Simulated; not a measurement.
# Magnetic state of K2NiF4 from several starts, part 2 of 2

Does K2NiF4 prefer parallel or opposed moments?

Plane-wave spin-polarised DFT; first run at PBEsol with U = 6 eV on Ni d; each input names its own settings.

So far, largest site moment (μB): step 2 (start 1: ferro +) 1.74; step 3 (start 2: antiferro q=(0,0,1/2) +−) 1.71.

## 4. Start 3: antiferro q=(0,1/2,0) +−

Level of this step: PBEsol with U = 6 eV on Ni d; plane-wave spin-polarised DFT, collinear, default PAW files, self-consistent single point.

A self-consistent run from these starting moments shows which magnetic state they lead to.

To compare like with like, the orbital state of the lowest run so far is carried over.

This order needs a doubled cell of 14 atoms.

This run holds the same structure in another cell (b 7.125 → 14.251 Å, c 14.251 → 7.125 Å).

The input, input.yaml:

```yaml
crystal:
  lattice:
    - [-2.003, 2.003, 6.538]
    - [4.006, -4.006, 13.076]
    - [2.003, 2.003, -6.538]
  atoms:
    - { symbol: K, position: [0.352, 0.176, 0.0] }
    - { symbol: K, position: [0.352, 0.676, 0.0] }
    - { symbol: K, position: [0.648, 0.324, 0.0] }
    - { symbol: K, position: [0.648, 0.824, 0.0] }
    - { symbol: Ni, position: [0.0, 0.0, 0.0], spin: 2.0 }
    - { symbol: Ni, position: [0.0, 0.5, 0.0], spin: -2.0 }
    - { symbol: F, position: [0.151, 0.0755, 0.0] }
    - { symbol: F, position: [0.151, 0.5755, 0.0] }
    - { symbol: F, position: [0.849, 0.4245, 0.0] }
    - { symbol: F, position: [0.849, 0.9245, 0.0] }
    - { symbol: F, position: [0.0, 0.25, 0.5] }
    - { symbol: F, position: [0.0, 0.75, 0.5] }
    - { symbol: F, position: [0.5, 0.0, 0.5] }
    - { symbol: F, position: [0.5, 0.5, 0.5] }
magnetization:
  spin_polarized: true
kpoints:
  mp_grid: { grid: [12, 6, 12] }
hamiltonian:
  xc: pbesol
  hubbard:
    occupation_matrices:
      a2_more:
        matrix:
          - [0.9967, 0.0, 0.0, 0.0, 0.0]
          - [0.0, 0.998, 0.0, 0.0, 0.0]
          - [0.0, 0.0, 0.998, 0.0, 0.0]
          - [0.0, 0.0, 0.0, 0.9957, 0.0]
          - [0.0, 0.0, 0.0, 0.0, 0.998]
      a2_less:
        matrix:
          - [0.1338, 0.0, 0.0, 0.0, 0.0]
          - [0.0, 0.998, 0.0, 0.0, 0.0]
          - [0.0, 0.0, 0.998, 0.0, 0.0]
          - [0.0, 0.0, 0.0, 0.1165, 0.0]
          - [0.0, 0.0, 0.0, 0.0, 0.998]
    sites:
      - { site: 4, l: d, u_eff: 6.0, starting_ns: [{ spin: up, occupation_matrix: a2_more }, { spin: down, occupation_matrix: a2_less }] }
      - { site: 5, l: d, u_eff: 6.0, starting_ns: [{ spin: up, occupation_matrix: a2_less }, { spin: down, occupation_matrix: a2_more }] }
    projectors: ortho-atomic
scf:
  occupations: { method: fermi_dirac, width: 0.1 }
  lower_state_search: "off"
checkpoint:
  write: ground.run
  compress: false
  write_wavefunctions: false
  write_every: 100000
```

On the command line:

```
> dft run input.yaml --threads 8 --pin off --max-ram 15360MiB --backend cpu --events-out ev --progress --plain --runs-dir out
```

Numbers of over 12 decimals in the logs are rounded to 6 here.

The program printed:

```text
[...]
Crystal: 14 atoms, lattice volume = 209.844 Å³
Basis set: ecut = 420 eV, 4087 PW (Γ), FFT grids on a1+a3, a2+2a3, a3
Bands: 80, of which v1, the nominal top of the filled ones, is band 64 counted from 1 (63 counted from 0)
Symmetry: 4 space group operations
[...]
k-points: 242 of 864
[...]
Starting moments: Σ|m| = 4 μB on 2 of 14 sites
[...]
Free energy (F): -24086.197354 eV
[...]
Internal energy: -24086.197354 eV  (E = F + TS)
E sigma→0 (E₀):  -24086.197354 eV
Fermi energy:    5.982281 eV
[...]
--- Specified on-site occupations, and those of the state reported ---
  electrons in the specified blocks: 16.4614 specified, 16.4534 found
[...]
Occupation matrices written to <dir>
[key lines of the parts left out:]
SCF converged after 13 iterations
Magnetization: 0.0000 μB (64.0000 up, 64.0000 down)
```

It took 50 s on 8 threads of Intel Xeon at 2.70GHz, shared host; peak memory 5.3 GiB.

Site moment by atom:

```csv
atom,site moment (μB)
K1,0.00
K2,0.00
K3,0.00
K4,0.00
Ni5,1.73
Ni6,-1.73
F7,0.03
F8,-0.03
F9,-0.03
F10,0.03
F11,0.00
F12,0.00
F13,0.05
F14,-0.05
```

The run ends antiferromagnetic, with moments up to 1.73 μB, 3.78 meV an atom below the first run in free energy.

## 5. Start 4: ferro +

A self-consistent run from these starting moments shows which magnetic state they lead to.

An open shell under U can end in several orbital states, so this order is run again from the occupation matrices of the lowest run so far.

The input, input.yaml:

```yaml
crystal:
  lattice:
    - [-2.003, 2.003, 6.538]
    - [2.003, -2.003, 6.538]
    - [2.003, 2.003, -6.538]
  atoms:
    - { symbol: K, position: [0.352, 0.352, 0.0] }
    - { symbol: K, position: [0.648, 0.648, 0.0] }
    - { symbol: Ni, position: [0.0, 0.0, 0.0], spin: 2.0 }
    - { symbol: F, position: [0.151, 0.151, 0.0] }
    - { symbol: F, position: [0.849, 0.849, 0.0] }
    - { symbol: F, position: [0.0, 0.5, 0.5] }
    - { symbol: F, position: [0.5, 0.0, 0.5] }
magnetization:
  spin_polarized: true
kpoints:
  mp_grid: { grid: [12, 12, 12] }
hamiltonian:
  xc: pbesol
  hubbard:
    occupation_matrices:
      a2_more:
        matrix:
          - [0.9967, 0.0, 0.0, 0.0, 0.0]
          - [0.0, 0.998, 0.0, 0.0, 0.0]
          - [0.0, 0.0, 0.998, 0.0, 0.0]
          - [0.0, 0.0, 0.0, 0.9957, 0.0]
          - [0.0, 0.0, 0.0, 0.0, 0.998]
      a2_less:
        matrix:
          - [0.1338, 0.0, 0.0, 0.0, 0.0]
          - [0.0, 0.998, 0.0, 0.0, 0.0]
          - [0.0, 0.0, 0.998, 0.0, 0.0]
          - [0.0, 0.0, 0.0, 0.1165, 0.0]
          - [0.0, 0.0, 0.0, 0.0, 0.998]
    sites:
      - { site: 2, l: d, u_eff: 6.0, starting_ns: [{ spin: up, occupation_matrix: a2_more }, { spin: down, occupation_matrix: a2_less }] }
    projectors: ortho-atomic
scf:
  occupations: { method: fermi_dirac, width: 0.1 }
  lower_state_search: "off"
checkpoint:
  write: ground.run
  compress: false
  write_wavefunctions: false
  write_every: 100000
```

The program printed:

```text
[...]
Crystal: 7 atoms, lattice volume = 104.922 Å³
Basis set: ecut = 420 eV, 2041 PW (Γ), FFT grids on a1+a3, a2+a3, a3
Bands: 40, of which v1, the nominal top of the filled ones, is band 32 counted from 1 (31 counted from 0)
Symmetry: 16 space group operations
[...]
k-points: 163 of 1728
[...]
Starting moments: Σ|m| = 2 μB on 1 of 7 sites
[...]
Free energy (F): -12043.072225 eV
[...]
Internal energy: -12043.072225 eV  (E = F + TS)
E sigma→0 (E₀):  -12043.072225 eV
Fermi energy:    5.994045 eV
[...]
--- Specified on-site occupations, and those of the state reported ---
  electrons in the specified blocks: 8.2307 specified, 8.2184 found
[...]
Occupation matrices written to <dir>
[key lines of the parts left out:]
SCF converged after 15 iterations
Magnetization: 2.0000 μB (33.0000 up, 31.0000 down)
```

Run time: 19 s. Hardware: 8 threads; peak memory 1.4 GiB; 2.3 min of CPU time.

The run ends ferromagnetic, with moments up to 1.74 μB.

It ends on the same state as the earlier run of this order.

## 6. The states side by side

Lowest of the starts tried; no proof of the ground state. Ranking, by row:

```csv
typed order,final state,order kept,energy over the lowest (meV an atom),energy (meV a magnetic atom),largest moment (μB),net moment (μB a cell),atoms
"antiferro q=(0,0,1/2) +-",antiferromagnetic,yes,0,0,1.715,0,14
"antiferro q=(0,1/2,0) +-",antiferromagnetic,yes,3.577,25.04,1.727,0,14
ferro +,ferromagnetic,yes,7.356,51.49,1.74,2,7
```

## 7. Check by the couplings

Couplings from a run on the lowest state (constrained moments), the nearest shells, then any above a tenth of the largest J:

```csv
pair,distance (Å),mean J (meV),range within the shell (meV)
Ni–Ni,4.01,-6.27,0
Ni–Ni,5.67,-0.121,0
Ni–Ni,7.13,3.4e-4,0
Ni–Ni,8.01,0.0831,0
Ni–Ni,8.96,0.00129,0
Ni–Ni,9.10,-7.5e-5,0
```

With E = −Σ J e·e over ordered pairs, summed pair by pair out to 10.72 Å, the orders cost (meV a magnetic atom):

```csv
typed order,self-consistent,from the couplings
"antiferro q=(0,0,1/2) +-",0.0,0.0
"antiferro q=(0,1/2,0) +-",25.0,24.1
ferro +,51.5,50.1
```

## 8. Outcome

| Property | Result |
| --- | --- |
| lowest state found | antiferromagnetic (typed antiferro q=(0,0,1/2) +−) |
| largest site moment in that state | 1.71 μB |
| net moment a cell in that state | 0 μB |
| next state | antiferromagnetic, 25.0 meV a magnetic atom higher |

In words: Of the runs that finished, the antiferromagnetic state from the start «antiferro q=(0,0,1/2) +−» lies lowest, with moments up to 1.71 μB, 25 meV a magnetic atom below the next, another antiferromagnetic state. The moments on Ni change by no more than 2 % between the orders, so they keep their size. The couplings rank the orders as the self-consistent runs do; the largest miss is 1.38 meV, on an order at 51.5 meV.

To bear in mind: Only 3 distinct end states were reached, which is no proof of the ground state: further patterns and wavevectors are not in the ranking. The cell is a database entry; whether it is the phase that this substance takes at low temperature was not checked, so the results belong to this structure alone. The program's own search for lower states was off in the run that this rests on.

[Logs and program files are shortened in this print: banners, set-up blocks, solver, clock and traceback lines can be left out without a mark of their own.]

[Logs are printed without paths, hosts, clocks, repeated set-up lines and the standing remarks that a program may print on its own settings, such as how far it seeks lower states.]

[Hosts, paths, dates, database ids (printed as entryN), source tags and the programs' standing remarks are cut or masked in the printed files.]

[Where a cell is said to come from a database of computed structures, the database is the Materials Project.]
